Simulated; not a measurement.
## TePb: electronic free energy of the static lattice less the lowest against volume, fitted and tested on a withheld row

System: TePb, 1 Te and 1 Pb in the cell, space group Fm-3m. From the study “TePb: band edges against volume”.

Method: DFT LDA, scalar-relativistic, plane waves, PAW. Settings shared by all rows: cutoff 420 eV, 10×10×10 k-mesh, Gaussian occupations, smearing width 0.02 eV. A parabola through the 4 points from -2.5 to 3.5 GPa with the conduction minimum at L gives a gap of 0.57 eV and a slope of -46 meV/GPa at zero pressure. Semilocal functionals usually give gaps that are too small, and light masses that are too light along with them. Spin–orbit coupling is left out, which can shift and split bands of the heavier elements.

Each row is one run; the cell is scaled evenly and the fractional positions agree within 0.0002.

Results; the value marked ? is withheld (times on 4 threads of Arm Neoverse V2, shared host):

| volume (Å³/atom) | electronic free energy of the static lattice less the lowest (meV/atom) | time |
| --- | --- | --- |
| 27.591 | 145.6 | 0.79 s |
| 29.214 | 55.7 | 1.1 s |
| 30.512 | 15.7 | 0.96 s |
| 31.486 | ? | 0.98 s |
| 33.433 | 0.0 | 1 s |
| 34.407 | 11.8 | 1.1 s |

**Question.** Fit the rows given and predict the electronic free energy of the static lattice less the lowest at volume = 31.486 Å³/atom.

**Law.** Energy against volume follows the Birch–Murnaghan form, which is a polynomial in the Eulerian strain: second order (which fixes B′ at 4), a parabola in t = (V/31.486)^(−2/3) − 1. In symbols, E = c0 + c1 t + c2 t², with electronic free energy of the static lattice less the lowest in meV/atom.

**Fit.** Least squares on 5 rows gives c0 = 0.10125, c1 = 479.136 and c2 = 11959.9.

| volume (Å³/atom) | t | computed | fit | computed − fit |
| --- | --- | --- | --- | --- |
| 27.591 | 0.092027 | 145.6 | 145.48 | 0.12 |
| 29.214 | 0.051197 | 55.7 | 55.98 | -0.28 |
| 30.512 | 0.02117 | 15.7 | 15.60 | 0.10 |
| 33.433 | -0.039211 | 0.0 | -0.30 | 0.30 |
| 34.407 | -0.05743 | 11.8 | 12.03 | -0.23 |

The slope vanishes at t = -0.02003, so the minimum lies at V = 31.486 × (1 + t)^(−3/2) = 32.46 Å³/atom. There B = V d²E/dV² = (4/9)(1 + t)² (d²E/dt²) / V = 50.4 GPa.

**Prediction.** At volume = 31.486 Å³/atom, t = 0, so the law predicts 0.10 meV/atom. The computed value is 0.5 meV/atom, 0.40 above the prediction. The row lies between fitted rows, so this is an interpolation. The miss is 1.8 times the rms residual of the fit, 0.22.

[Hosts, paths, dates, database ids (printed as entryN), source tags and the programs' standing remarks are cut or masked in the printed files.]
